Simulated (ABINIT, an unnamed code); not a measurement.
## BaF2 (Frankdicksonite): modes at Γ and the response to a field

Aim: the zone-centre modes of BaF2 (Frankdicksonite).

Calculated with ABINIT 10.8.3; DFT LDA, scalar-relativistic, plane waves, PseudoDojo norm-conserving pseudopotentials.

## (1) The starting structure

It takes space group Fm-3m (No. 225, cubic). Conventional cell: a = 6.039 Å, b = 6.039 Å, c = 6.039 Å, α = 90.00°, β = 90.00°, γ = 90.00°. Nearest to Ba lie 8 F at 2.61 Å. F has 4 Ba at 2.61 Å nearest. Farther neighbours and most contacts between anions are not listed.

## (2) Relaxing the cell and atoms

The harmonic expansion needs vanishing forces, and a free crystal bears no stress, so cell and atoms are brought to rest. Stress is more sensitive to the basis than forces are: the last 3 Ha under the cutoff are smoothed with ecutsm, and the cutoff is raised above that of the later runs.

The starting cell comes from a relaxation made beforehand in the unnamed code (LDA, PseudoDojo NC).

relax.abi reads:

```
# relaxation
ionmov 2
optcell 2
dilatmx 1.08
ntime 40
tolmxf 1.0d-05
tolvrs 1.0d-14
prtwf 0
prtden 0
chksymtnons 0

# basis, mesh and filling
ecut 42.0
ecutsm 3.0
ngkpt 6 6 6
nshiftk 1
shiftk 0.0 0.0 0.0
istwfk *1
occopt 1
nband 12
nstep 100
diemac 9.0
prtebands 0
prtgsr 0
useylm 1

# cell and atoms
acell 3*1.0 Angstrom
rprim 
    0.0 3.019405477 3.019405477
    3.019405477 0.0 3.019405477
    3.019405477 3.019405477 0.0
ntypat 2
znucl 56 9
natom 3
typat 1 2 2
xred 
    0.0 0.0 0.0
    0.25 0.25 0.25
    0.75 0.75 0.75
pp_dirpath "./pseudo"
pseudos "Ba.upf, F.upf"
```

Launch:

```
$ OMP_NUM_THREADS=1 mpirun -n 4 abinit relax.abi > relax.log
```

Numbers of over 12 decimals in the logs are rounded to 6 here.

relax.abo, the main output file:

```text
[banners, grids, parts of the stress and lines that vanish by symmetry left out]
- input  file    -> relax.abi
- output file    -> relax.abo
- root for input  files -> relaxi
[...]
Symmetries : space group Fm -3 m (#225); Bravais cF (face-center cubic)
[...]
mpw =        6116          nfft =      157464          nkpt =          16
[...]
== DATASET  1 ==================================================================
[...]
cutoff_energies: {ecut:  42.0, pawecutdg:  -1.0, }
[...]
ETOT  1  -77.319628351215    -7.732E+01 2.145E-01 1.619E+02
 ETOT  2  -77.583288521312    -2.637E-01 1.020E-03 1.694E+01
 ETOT  3  -77.584035655582    -7.471E-04 5.183E-05 5.334E-01
 ETOT  4  -77.583947194254     8.846E-05 3.664E-06 1.285E+00
 ETOT  5  -77.584125149150    -1.780E-04 1.999E-06 1.171E-02
[...]
At SCF step   14       vres2   =  4.35E-17 < tolvrs=  1.00E-14 =>converged.
[...]
sigma(1 1)= -2.61403196E-05  sigma(3 2)=  0.00000000E+00
  sigma(2 2)= -2.61403196E-05  sigma(3 1)=  0.00000000E+00
  sigma(3 3)= -2.61403196E-05  sigma(2 1)=  0.00000000E+00
[...]
convergence: {deltae: -1.876E-12, res2:  4.350E-17, residm:  4.872E-20, diffor: null, }
etotal    :  -7.75841264E+01
[...]
ETOT  1  -77.583923527630    -7.758E+01 9.665E-09 1.709E+00
[...]
At SCF step   11       vres2   =  1.05E-16 < tolvrs=  1.00E-14 =>converged.
[...]
sigma(1 1)= -2.01805806E-05  sigma(3 2)=  0.00000000E+00
  sigma(2 2)= -2.01805806E-05  sigma(3 1)=  0.00000000E+00
  sigma(3 3)= -2.01805806E-05  sigma(2 1)=  0.00000000E+00
[...]
convergence: {deltae:  3.737E-12, res2:  1.050E-16, residm:  1.428E-20, diffor: null, }
etotal    :  -7.75841467E+01
[...]
ETOT  1  -77.581478425227    -7.758E+01 8.887E-08 2.042E+01
[...]
At SCF step   11       vres2   =  6.51E-16 < tolvrs=  1.00E-14 =>converged.
[...]
sigma(1 1)= -3.23460310E-07  sigma(3 2)=  0.00000000E+00
  sigma(2 2)= -3.23460310E-07  sigma(3 1)=  0.00000000E+00
  sigma(3 3)= -3.23460310E-07  sigma(2 1)=  0.00000000E+00
[...]
convergence: {deltae: -6.821E-13, res2:  6.509E-16, residm:  9.794E-20, diffor: null, }
etotal    :  -7.75841773E+01
[...]
ETOT  1  -77.584176561621    -7.758E+01 1.582E-10 5.325E-03
[...]
ETOT  8  -77.584177259921     6.509E-12 3.203E-18 3.036E-14
 ETOT  9  -77.584177259928    -7.603E-12 2.907E-20 3.969E-15
 At SCF step    9       vres2   =  3.97E-15 < tolvrs=  1.00E-14 =>converged.
[...]
sigma(1 1)= -4.12443913E-09  sigma(3 2)=  0.00000000E+00
  sigma(2 2)= -4.12443914E-09  sigma(3 1)=  0.00000000E+00
  sigma(3 3)= -4.12443914E-09  sigma(2 1)=  0.00000000E+00
[...]
convergence: {deltae: -7.603E-12, res2:  3.969E-15, residm:  2.907E-20, diffor: null, }
etotal    :  -7.75841773E+01
[...]
At Broyd/MD step   4, gradients are converged :
[...]
sigma(1 1)= -4.12443913E-09  sigma(3 2)=  0.00000000E+00
  sigma(2 2)= -4.12443914E-09  sigma(3 1)=  0.00000000E+00
  sigma(3 3)= -4.12443914E-09  sigma(2 1)=  0.00000000E+00
[...]
- sigma(1 1)= -1.21345189E-04  sigma(3 2)=  0.00000000E+00
- sigma(2 2)= -1.21345189E-04  sigma(3 1)=  0.00000000E+00
- sigma(3 3)= -1.21345189E-04  sigma(2 1)=  0.00000000E+00
[...]
fcart     -6.1231558316E-32  6.1231558316E-32 -6.1231558316E-32
           strten     -4.1244391340E-09 -4.1244391357E-09 -4.1244391366E-09
================================================================================

[key lines of the parts left out:]
pressure_GPa:   1.2135E-04
Total energy (etotal) [Ha]= -7.75841772599285E+01
```

Wall time 65 s (4 MPI ranks of Intel Xeon at 2.70GHz, shared host); 4.3 min of CPU time.

Relaxation path:

| step | energy less that of the first step (eV) | largest force (eV/Å) | volume (Å³) |
| --- | --- | --- | --- |
| 1 | 0.0000 | 0.0000 | 55.05 |
| 2 | -0.0006 | 0.0000 | 55.18 |
| 3 | -0.0014 | 0.0000 | 55.63 |
| 4 | -0.0014 | 0.0000 | 55.64 |

| conventional cell, symmetrised | before | after | change |
| --- | --- | --- | --- |
| a (Å) | 6.039 | 6.060 | +0.4 % |
| b (Å) | 6.039 | 6.060 | +0.4 % |
| c (Å) | 6.039 | 6.060 | +0.4 % |
| volume (Å³/atom) | 18.35 | 18.55 | +1.1 % |

Final coordinates:

```xyz
3
Lattice="0.0000 3.0300 3.0300 3.0300 0.0000 3.0300 3.0300 3.0300 0.0000" Properties=species:S:1:pos:R:3 pbc="T T T"
Ba    0.0000    0.0000    0.0000
F     1.5150    1.5150    1.5150
F     4.5450    4.5450    4.5450
```

Read from the output:

```yaml
volume_per_atom: 18.55 Å³
pressure: 1.21e-4 GPa
```

The volume changes by +1.1 % from the cell with which this run began.

## (3) Self-consistent run for the response

First-order wavefunctions inherit every error of the ground state, hence the very tight tolvrs. The mesh is shifted off Γ, since shifted meshes converge sums over the zone faster.

gs.abi reads:

```
# ground state
tolvrs 1.0d-16
prtden 1
prtwf 1

# basis, mesh and filling
ecut 34.0
ngkpt 4 4 4
nshiftk 4
shiftk 
    0.5 0.5 0.5
    0.5 0.0 0.0
    0.0 0.5 0.0
    0.0 0.0 0.5
istwfk *1
occopt 1
nband 12
nstep 100
diemac 9.0
prtebands 0
prtgsr 0
useylm 1

# cell and atoms
acell 3*1.0 Angstrom
rprim 
    0.0 3.030007729 3.030007729
    3.030007729 0.0 3.030007729
    3.030007729 3.030007729 0.0
ntypat 2
znucl 56 9
natom 3
typat 1 2 2
xred 
    0.0 0.0 0.0
    0.25 0.25 0.25
    0.75 0.75 0.75
pp_dirpath "./pseudo"
pseudos "Ba.upf, F.upf"
```

Launch:

```
$ OMP_NUM_THREADS=1 mpirun -n 4 abinit gs.abi > gs.log
```

gs.abo, the main output file:

```text
[banners, grids, parts of the stress and lines that vanish by symmetry left out]
- input  file    -> gs.abi
- output file    -> gs.abo
- root for input  files -> gsi
[...]
Symmetries : space group Fm -3 m (#225); Bravais cF (face-center cubic)
[...]
mpw =        3575          nfft =       91125          nkpt =          10
[...]
== DATASET  1 ==================================================================
[...]
cutoff_energies: {ecut:  34.0, pawecutdg:  -1.0, }
[...]
ETOT  1  -77.220744467133    -7.722E+01 2.095E-01 2.252E+01
 ETOT  2  -77.547913486095    -3.272E-01 3.004E-04 1.760E+02
 ETOT  3  -77.499159110717     4.875E-02 2.521E-04 3.982E+02
 ETOT  4  -77.567959563986    -6.880E-02 1.242E-03 5.932E+01
 ETOT  5  -77.581436899917    -1.348E-02 2.645E-04 1.324E+00
[...]
ETOT 14  -77.581765473262     3.240E-12 2.094E-18 4.982E-16
 ETOT 15  -77.581765473263    -9.237E-13 1.477E-20 3.829E-17
 At SCF step   15       vres2   =  3.83E-17 < tolvrs=  1.00E-16 =>converged.
[...]
sigma(1 1)=  7.54020016E-05  sigma(3 2)=  0.00000000E+00
  sigma(2 2)=  7.54020016E-05  sigma(3 1)=  0.00000000E+00
  sigma(3 3)=  7.54020016E-05  sigma(2 1)=  0.00000000E+00
[...]
convergence: {deltae: -9.237E-13, res2:  3.829E-17, residm:  1.477E-20, diffor: null, }
etotal    :  -7.75817655E+01
[...]
sigma(1 1)=  7.54020016E-05  sigma(3 2)=  0.00000000E+00
  sigma(2 2)=  7.54020016E-05  sigma(3 1)=  0.00000000E+00
  sigma(3 3)=  7.54020016E-05  sigma(2 1)=  0.00000000E+00
[...]
- sigma(1 1)=  2.21840348E+00  sigma(3 2)=  0.00000000E+00
- sigma(2 2)=  2.21840348E+00  sigma(3 1)=  0.00000000E+00
- sigma(3 3)=  2.21840348E+00  sigma(2 1)=  0.00000000E+00
[...]
fcart     -6.1231558269E-32 -3.0615779135E-32  1.2246311654E-31
           strten      7.5402001594E-05  7.5402001594E-05  7.5402001594E-05
================================================================================

[key lines of the parts left out:]
pressure_GPa:  -2.2184E+00
```

Run time: 9.2 s. Hardware: 4 MPI ranks; 36 s of CPU time.

Read from the output:

| Quantity | Value |
| --- | --- |
| pressure | -2.218 GPa |

The cell stands at -2.2 GPa: the relaxation ran with a smoothed and higher cutoff and on another k mesh.

## (4) Empty bands

Empty bands on the ground state's density check that the gap assumed so far is there in this cell.

gap.abi reads:

```
# empty bands on the ground state's density
iscf -2
getden_filepath "gso_DEN"
tolwfr 1.0d-12
nbdbuf 2
prtwf 0

# basis, mesh and filling
ecut 34.0
ngkpt 6 6 6
nshiftk 1
shiftk 0.0 0.0 0.0
istwfk *1
occopt 1
nband 16
nstep 100
diemac 9.0
prtebands 0
prtgsr 0
useylm 1

# cell and atoms
acell 3*1.0 Angstrom
rprim 
    0.0 3.030007729 3.030007729
    3.030007729 0.0 3.030007729
    3.030007729 3.030007729 0.0
ntypat 2
znucl 56 9
natom 3
typat 1 2 2
xred 
    0.0 0.0 0.0
    0.25 0.25 0.25
    0.75 0.75 0.75
pp_dirpath "./pseudo"
pseudos "Ba.upf, F.upf"
```

Launch:

```
$ OMP_NUM_THREADS=1 mpirun -n 4 abinit gap.abi > gap.log
```

gap.abo, the main output file:

```text
[banners, grids, parts of the stress and lines that vanish by symmetry left out]
- input  file    -> gap.abi
- output file    -> gap.abo
- root for input  files -> gapi
[...]
Symmetries : space group Fm -3 m (#225); Bravais cF (face-center cubic)
[...]
mpw =        3582          nfft =       91125          nkpt =          16
[...]
== DATASET  1 ==================================================================
[...]
cutoff_energies: {ecut:  34.0, pawecutdg:  -1.0, }
[...]
-outvars: echo values of variables after computation
            acell      1.8897261259E+00  1.8897261259E+00  1.8897261259E+00 Bohr
================================================================================
```

It took 7.8 s on 4 MPI ranks; 30 s of CPU time.

Numbers from this step:

```yaml
gap_on_the_k_mesh: 6.751 eV
```

In this cell the gap on the mesh is 6.8 eV, indirect (smallest direct 6.9 eV), so fixed occupations hold.

## (5) Zone-centre response

The derivative of the wavefunctions by k comes first, since the response to a field is built on it; then the field and the displacements that symmetry doesn't supply are solved at q = 0.

It reads the wavefunctions written in step 3.

dfpt_gamma.abi reads:

```
ndtset 2

# common to the responses
getwfk_filepath "gso_WFK"
kptopt 2
nqpt 1
qpt 0.0 0.0 0.0
asr 0
chneut 0

# d/dk
rfelfd1 2
rfdir1 1 1 1
iscf1 -3
tolwfr1 1.0d-20

# displacements, field
rfphon2 1
rfatpol2 1 3
rfdir2 1 1 1
rfelfd2 3
getddk2 1
tolvrs2 1.0d-10
prtwf2 0

# basis, mesh and filling
ecut 34.0
ngkpt 4 4 4
nshiftk 4
shiftk 
    0.5 0.5 0.5
    0.5 0.0 0.0
    0.0 0.5 0.0
    0.0 0.0 0.5
istwfk *1
occopt 1
nband 12
nstep 100
diemac 9.0
prtebands 0
prtgsr 0
useylm 1

# cell and atoms
acell 3*1.0 Angstrom
rprim 
    0.0 3.030007729 3.030007729
    3.030007729 0.0 3.030007729
    3.030007729 3.030007729 0.0
ntypat 2
znucl 56 9
natom 3
typat 1 2 2
xred 
    0.0 0.0 0.0
    0.25 0.25 0.25
    0.75 0.75 0.75
pp_dirpath "./pseudo"
pseudos "Ba.upf, F.upf"
```

Launch:

```
$ OMP_NUM_THREADS=1 mpirun -n 4 abinit dfpt_gamma.abi > dfpt_gamma.log
```

dfpt_gamma.abo, the main output file:

```text
[banners, grids, parts of the stress and lines that vanish by symmetry left out]
- input  file    -> dfpt_gamma.abi
- output file    -> dfpt_gamma.abo
- root for input  files -> dfpt_gammai
[...]
DATASET    1 : space group Fm -3 m (#225); Bravais cF (face-center cubic)
[...]
nfft =       91125          nkpt =         128
[...]
DATASET    2 : space group Fm -3 m (#225); Bravais cF (face-center cubic)
[...]
nfft =       91125          nkpt =         128
[...]
== DATASET  1 ==================================================================
[...]
cutoff_energies: {ecut:  34.0, pawecutdg:  -1.0, }
[...]
-  9.00000   7.00000  201202                  znucl, zion, pspdat
[...]
Perturbation : derivative vs k along direction   1
[...]
iter   2DEtotal(Ha)        deltaE(Ha) residm    vres2
-ETOT  1  -23.398553159927     -2.340E+01 1.629E-01 0.000E+00
 ETOT  2  -23.451931600785     -5.338E-02 1.074E-03 0.000E+00
```

It took 19 s on 4 MPI ranks.

The run ended with an error.

[end of part 1 of 2]

[Host names and launcher messages were left out of these logs when they were recorded.]

[Logs are printed without paths, hosts, clocks, repeated set-up lines and the standing remarks that a program may print on its own settings, such as how far it seeks lower states.]

[Hosts, paths, dates, database ids (printed as entryN), source tags and the programs' standing remarks are cut or masked in the printed files.]
